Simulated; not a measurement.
# Collinear magnetic orders of EuZn2As2, part 2 of 2

Wanted: the moments of EuZn2As2 and the energy of each order that was tried.

Plane-wave spin-polarised DFT; first run at PBEsol with U = 6 eV on Eu f; each input names its own settings.

So far. Step 2 (Start 1: ferro +): The run ends ferromagnetic, with moments up to 6.88 μB.

### 3. Start 2: antiferro q=(0,1/2,0) +−

Level of this step: PBEsol with U = 6 eV on Eu f; plane-wave spin-polarised DFT, collinear, default PAW files, self-consistent single point.

Wavevectors q are in fractions of the reciprocal vectors of the first cell as typed.

Opposed moments come next; the k mesh has the same density, so that energies compare.

The cell is doubled to 10 atoms to hold this order.

File input.yaml:

```yaml
crystal:
  lattice:
    - [4.2070070711, 0.0, 0.0]
    - [-4.207007071, 7.2867499948, 0.0]
    - [0.0, 0.0, 7.0875974526]
  atoms:
    - { symbol: Eu, position: [0.0, 0.0, 0.0], spin: 7.0 }
    - { symbol: Eu, position: [0.0, 0.5, 0.0], spin: -7.0 }
    - { symbol: Zn, position: [0.66666667, 0.166666665, 0.36750673] }
    - { symbol: Zn, position: [0.66666667, 0.666666665, 0.36750673] }
    - { symbol: Zn, position: [0.33333333, 0.333333335, 0.63249327] }
    - { symbol: Zn, position: [0.33333333, 0.833333335, 0.63249327] }
    - { symbol: As, position: [0.66666667, 0.166666665, 0.73305313] }
    - { symbol: As, position: [0.66666667, 0.666666665, 0.73305313] }
    - { symbol: As, position: [0.33333333, 0.333333335, 0.26694687] }
    - { symbol: As, position: [0.33333333, 0.833333335, 0.26694687] }
magnetization:
  spin_polarized: true
kpoints:
  mp_grid: { grid: [10, 5, 6] }
hamiltonian:
  xc: pbesol
  hubbard: { sites: [{ species: Eu, l: f, u_eff: 6.0 }] }
scf:
  occupations: { method: fermi_dirac, width: 0.15 }
  lower_state_search: "off"
checkpoint:
  write: ground.run
  compress: false
  write_wavefunctions: false
  write_every: 100000
```

On the command line:

```
$ dft run input.yaml --threads 4 --pin off --max-ram 8192MiB --backend cpu --events-out ev --progress --plain --runs-dir out
```

Numbers of over 12 decimals in the logs are rounded to 6 here.

The program printed:

```text
[...]
Crystal: 10 atoms, lattice volume = 217.273 Å³
Basis set: ecut = 420 eV, 4205 PW (Γ)
Bands: 94, of which v1, the nominal top of the filled ones, is band 71 counted from 1 (70 counted from 0)
Symmetry: 4 space group operations
[...]
k-points: 96 of 300
[...]
Starting moments: Σ|m| = 14 μB on 2 of 10 sites
Starting magnetic order: antiferromagnet; a translation exchanges its spin sublattices: spin-degenerate at every k-point
[...]
SCF iter   1: F=—  HF=-49709.898763 eV  |F-HF|=—  |Δ(HF+E_count)|=         —  Δρ=1.75e-1 (↑1.75e-1 ↓1.75e-1)  dr2=1.68e1  dr2_m=5.90e1  M=0.000 μB ∫|m|=14.930 μB  β_m=1.00  ethr=3.10e-3  ⟨swp⟩=5.9  Hψ=36147  notcnv=0
[...]
SCF iter   2: F=—  HF=-49694.264435 eV  |F-HF|=—  |Δ(HF+E_count)|=    1.56e1  Δρ=3.00e-2 (↑3.00e-2 ↓3.00e-2)  dr2=6.72e0  dr2_m=1.16e0  M=0.000 μB ∫|m|=14.571 μB  β_m=1.00  ethr=3.10e-3  ⟨swp⟩=4.0  Hψ=28861  notcnv=0  defer=40
[...]
spin=Collinear: Resta preconditioning applied to the charge; magnetization (m = ρ↑ − ρ↓) channel mixes plain (no charge-response kernel on spin).
SCF iter   3: F=—  HF=-49698.427011 eV  |F-HF|=—  |Δ(HF+E_count)|=    4.16e0  Δρ=8.26e-3 (↑8.26e-3 ↓8.26e-3)  dr2=1.54e0  dr2_m=1.01e-2  M=0.000 μB ∫|m|=14.395 μB  β_m=1.00  ethr=3.10e-3  ⟨swp⟩=3.1  Hψ=20037  notcnv=0  defer=624
[...]
SCF iter   5: F=—  HF=-49708.112270 eV  |F-HF|=—  |Δ(HF+E_count)|=    4.45e0  Δρ=3.65e-3 (↑3.65e-3 ↓3.65e-3)  dr2=5.84e-2  dr2_m=1.52e-2  M=0.000 μB ∫|m|=14.305 μB  β_m=0.30  ethr=4.38e-5  ⟨swp⟩=3.1  Hψ=21716  notcnv=0  defer=601
[...]
spin-set hold released at iteration 5 (site moments contracting): the magnetisation degrees of freedom join the quasi-Newton model from the next iteration; the mixer history was flushed
SCF iter   6: F=—  HF=-49709.451611 eV  |F-HF|=—  |Δ(HF+E_count)|=    1.34e0  Δρ=3.74e-3 (↑3.74e-3 ↓3.74e-3)  dr2=2.85e-2  dr2_m=2.26e-2  M=0.000 μB ∫|m|=14.287 μB  β_m=0.61  ethr=4.11e-5  ⟨swp⟩=2.1  Hψ=16807  notcnv=0  defer=601
[...]
SCF iter  14: F=-49710.785412 eV  HF=-49710.785412 eV  |F-HF|=2.97e-9  |Δ(HF+E_count)|=   3.95e-7  Δρ=8.55e-7 (↑8.55e-7 ↓8.55e-7)  dr2=1.02e-8  dr2_m=2.65e-11  M=0.000 μB ∫|m|=14.264 μB  ethr=7.04e-11  ⟨swp⟩=12.6  Hψ=45860  notcnv=0
SCF 1, on 94 bands, converged in 14 iterations: F = -49710.785412 eV; the run's SCF on all bands comes behind
[...]
SCF converged after 14 iterations
Magnetization: 0.0000 μB (71.0000 up, 71.0000 down)
Absolute magnetization: 14.2672 μB (∫|ρ↑−ρ↓|, with the PAW one-centre terms)
[...]
Per-site moments (μB) at R_I (Å): [(6.882128, 1.270028), (-6.882128, 1.270028), (0.00211994, 1.044172), (-0.00211994, 1.044172), (-0.00211994, 1.044172), (0.00211994, 1.044172), (-0.00438344, 1.044172), (0.00438344, 1.044172), (0.00438344, 1.044172), (-0.00438344, 1.044172)]
Free energy (F): -49710.785412 eV
[...]
Internal energy: -49710.747893 eV  (E = F + TS)
E sigma→0 (E₀):  -49710.766653 eV
Entropy (-TS):   -0.037519 eV (-3.752 meV/atom)
Fermi energy:    10.497172 eV
[...]
--- Band table (eV; the first three rows and the last of 192) ---
  k-point 0 ↑: bands = [... 67 lower, 8.7983, 10.4056, 10.4174, 10.4212, 10.6701, 10.7574, 11.0663, 12.1805, ... 19 higher]
  k-point 1 ↑: bands = [... 67 lower, 8.9734, 9.6528, 10.2468, 10.2505, 10.6057, 10.8405, 11.6793, 12.4736, ... 19 higher]
  k-point 2 ↑: bands = [... 67 lower, 9.1273, 9.2713, 9.8818, 9.8831, 10.5637, 11.0069, 11.9545, 12.2841, ... 19 higher]
  k-point 95 ↓: bands = [... 67 lower, 8.4970, 8.5682, 8.7475, 8.7542, 12.4715, 12.5524, 12.6647, 12.9486, ... 19 higher]
Bands: 96, of which v1, the nominal top of the filled ones, is band 71 counted from 1 (70 counted from 0)
[...]
SCF iter   3: F=-49710.785412 eV  HF=-49710.785412 eV  |F-HF|=2.16e-9  |Δ(HF+E_count)|=   4.07e-9  Δρ=4.39e-7 (↑4.39e-7 ↓4.39e-7)  dr2=3.78e-9  dr2_m=2.70e-12  M=0.000 μB ∫|m|=14.264 μB  ethr=4.99e-12  ⟨swp⟩=2.0  Hψ=23115  notcnv=0
SCF 2 converged in 3 iterations: F = -49710.785412 eV  dr2 = 3.78e-9
SCF converged after 17 iterations (14 of them on 94 bands)
Magnetization: 0.0000 μB (71.0000 up, 71.0000 down)
Absolute magnetization: 14.2672 μB (∫|ρ↑−ρ↓|, with the PAW one-centre terms)
[...]
Per-site moments (μB) at R_I (Å): [(6.882130, 1.270028), (-6.882130, 1.270028), (0.00211994, 1.044172), (-0.00211994, 1.044172), (-0.00211994, 1.044172), (0.00211994, 1.044172), (-0.00438337, 1.044172), (0.00438337, 1.044172), (0.00438337, 1.044172), (-0.00438337, 1.044172)]
Free energy (F): -49710.785412 eV
[...]
Internal energy: -49710.747893 eV  (E = F + TS)
E sigma→0 (E₀):  -49710.766653 eV
Entropy (-TS):   -0.037520 eV (-3.752 meV/atom)
Fermi energy:    10.497177 eV
[...]
--- Band table (eV; the first three rows and the last of 192) ---
  k-point 0 ↑: bands = [... 67 lower, 8.7984, 10.4056, 10.4174, 10.4212, 10.6701, 10.7574, 11.0663, 12.1805, ... 21 higher]
  k-point 1 ↑: bands = [... 67 lower, 8.9734, 9.6528, 10.2468, 10.2506, 10.6057, 10.8405, 11.6793, 12.4736, ... 21 higher]
  k-point 2 ↑: bands = [... 67 lower, 9.1273, 9.2713, 9.8818, 9.8831, 10.5637, 11.0069, 11.9545, 12.2841, ... 21 higher]
  k-point 95 ↓: bands = [... 67 lower, 8.4970, 8.5682, 8.7475, 8.7542, 12.4715, 12.5524, 12.6647, 12.9486, ... 21 higher]
Occupation matrices written to <dir>
```

Elapsed: 83 s, on 4 threads of Arm Neoverse V2, shared host; peak memory 3 GiB; 5.4 min of CPU time.

Site moment by atom:

```csv
atom,site moment (μB)
Eu1,6.88
Eu2,-6.88
Zn3,0.00
Zn4,0.00
Zn5,0.00
Zn6,0.00
As7,0.00
As8,0.00
As9,0.00
As10,0.00
```

The run ends antiferromagnetic, with moments up to 6.88 μB, 0.846 meV an atom above the first run in free energy.

### 4. The states side by side

Lowest of the starts tried; no proof of the ground state. Ranking, by row:

```csv
typed order,final state,order kept,energy over the lowest (meV an atom),energy (meV a magnetic atom),largest moment (μB),net moment (μB a cell),atoms
ferro +,ferromagnetic,yes,0,0,6.882,6.997,5
"antiferro q=(0,1/2,0) +-",antiferromagnetic,yes,0.846,4.232,6.882,0,10
```

### 5. Results

* lowest state found: ferromagnetic (typed ferro +)
* largest site moment in that state: 6.88 μB
* net moment a cell in that state: 7 μB
* next state: antiferromagnetic, 4.23 meV a magnetic atom higher

In words: Of the runs that finished, the ferromagnetic state from the start «ferro +» lies lowest, with moments up to 6.88 μB, 4.2 meV a magnetic atom below the next, an antiferromagnetic state. The moments on Eu change by no more than 1 % between the orders, so they keep their size.

To bear in mind: Only free energies at a smearing of 0.15 eV are compared; with states at the Fermi level the differences shift at zero width. Only 2 distinct collinear end states were compared; further patterns, canted and longer-period orders are not in the ranking. Computed site moments are spin alone, and a bulk measurement is set against the net moment of the parallel state; measured ones hold the orbital part as well. The cell is a computed entry of a database, at its computed volume; whether it is the phase that this substance takes at low temperature was not checked, so the results belong to this structure alone. The program's own search for lower states was off in the run that this rests on. The 4f shell is half filled, so it carries no orbital moment to first order.

Calculation against experiment:

```
                                     quantity  measured  PBEsol with U = 6 eV on Eu f
moment (net of the parallel state, a Eu) (μB)         7                 7.00 (-0.0 %)
```

Measured values from pmc:9427830 (2022).

Verdict: The moment matches within 0.05 %. No cell relaxation is part of this session.

[Logs and program files are shortened in this print: banners, set-up blocks, solver, clock and traceback lines can be left out without a mark of their own.]

[Logs are printed without paths, hosts, clocks, repeated set-up lines and the standing remarks that a program may print on its own settings, such as how far it seeks lower states.]

[Hosts, paths, dates, database ids (printed as entryN), source tags and the programs' standing remarks are cut or masked in the printed files.]

[Where a cell is said to come from a database of computed structures, the database is the Materials Project.]
